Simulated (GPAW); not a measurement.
An input for GPAW 26.7.0 (CsI (Fm-3m)):

```python
import json
import numpy as np
from gpaw.mpi import world
from gpaw.response.g0w0 import G0W0

gw = G0W0('full.gpw',
    filename='gw',
    kpts=[0],
    bands=(6, 10),
    ecut=78,
    nbands=186,
    integrate_gamma='WS',
    frequencies={'type': 'nonlinear', 'domega0': 0.1, 'omega2': 15.0},
    eta=0.1,
    nblocksmax=True)
gw.calculate()
res = {mode: {k: v for k, v in r.items() if k != 'sigma_eskwn'}
       for mode, r in gw.all_results.items()}

if world.rank == 0:
    with open('result.json', 'w') as f:
        json.dump(res, f, default=lambda x: x.tolist())
```

```sh
mpirun -n 4 gpaw python run.py
```

The stored states that it reads are on a 4×4×4 mesh. The structure is cubic, space group Fm-3m (No. 225). Conventional cell: a = 7.810 Å, b = 7.810 Å, c = 7.810 Å, α = 90.00°, β = 90.00°, γ = 90.00°. Cs has 6 I at 3.91 Å nearest. Nearest to I lie 6 Cs at 3.91 Å. Farther neighbours and most contacts between anions are not listed.

Q: How long will it take on 4 MPI ranks of Arm Neoverse V2, shared host, and how much memory?

It took 88 s; on shared hardware allow 44 s to 2.9 min. Peak host memory was 1.7 GiB.

The screening grows as filled bands × empty bands × pairs of k points, times the square of the screening basis for the matrix.

[Paths, hosts, dates, memory and timing lines, banners, echoed tables and standing remarks are left out of the program output.]

[Logs are printed without paths, hosts, clocks, repeated set-up lines and the standing remarks that a program may print on its own settings, such as how far it seeks lower states.]

[Runs of the session that timed out or met a known fault of the program may be left out.]

[Hosts, paths, dates, database ids (printed as entryN), source tags and the programs' standing remarks are cut or masked in the printed files.]
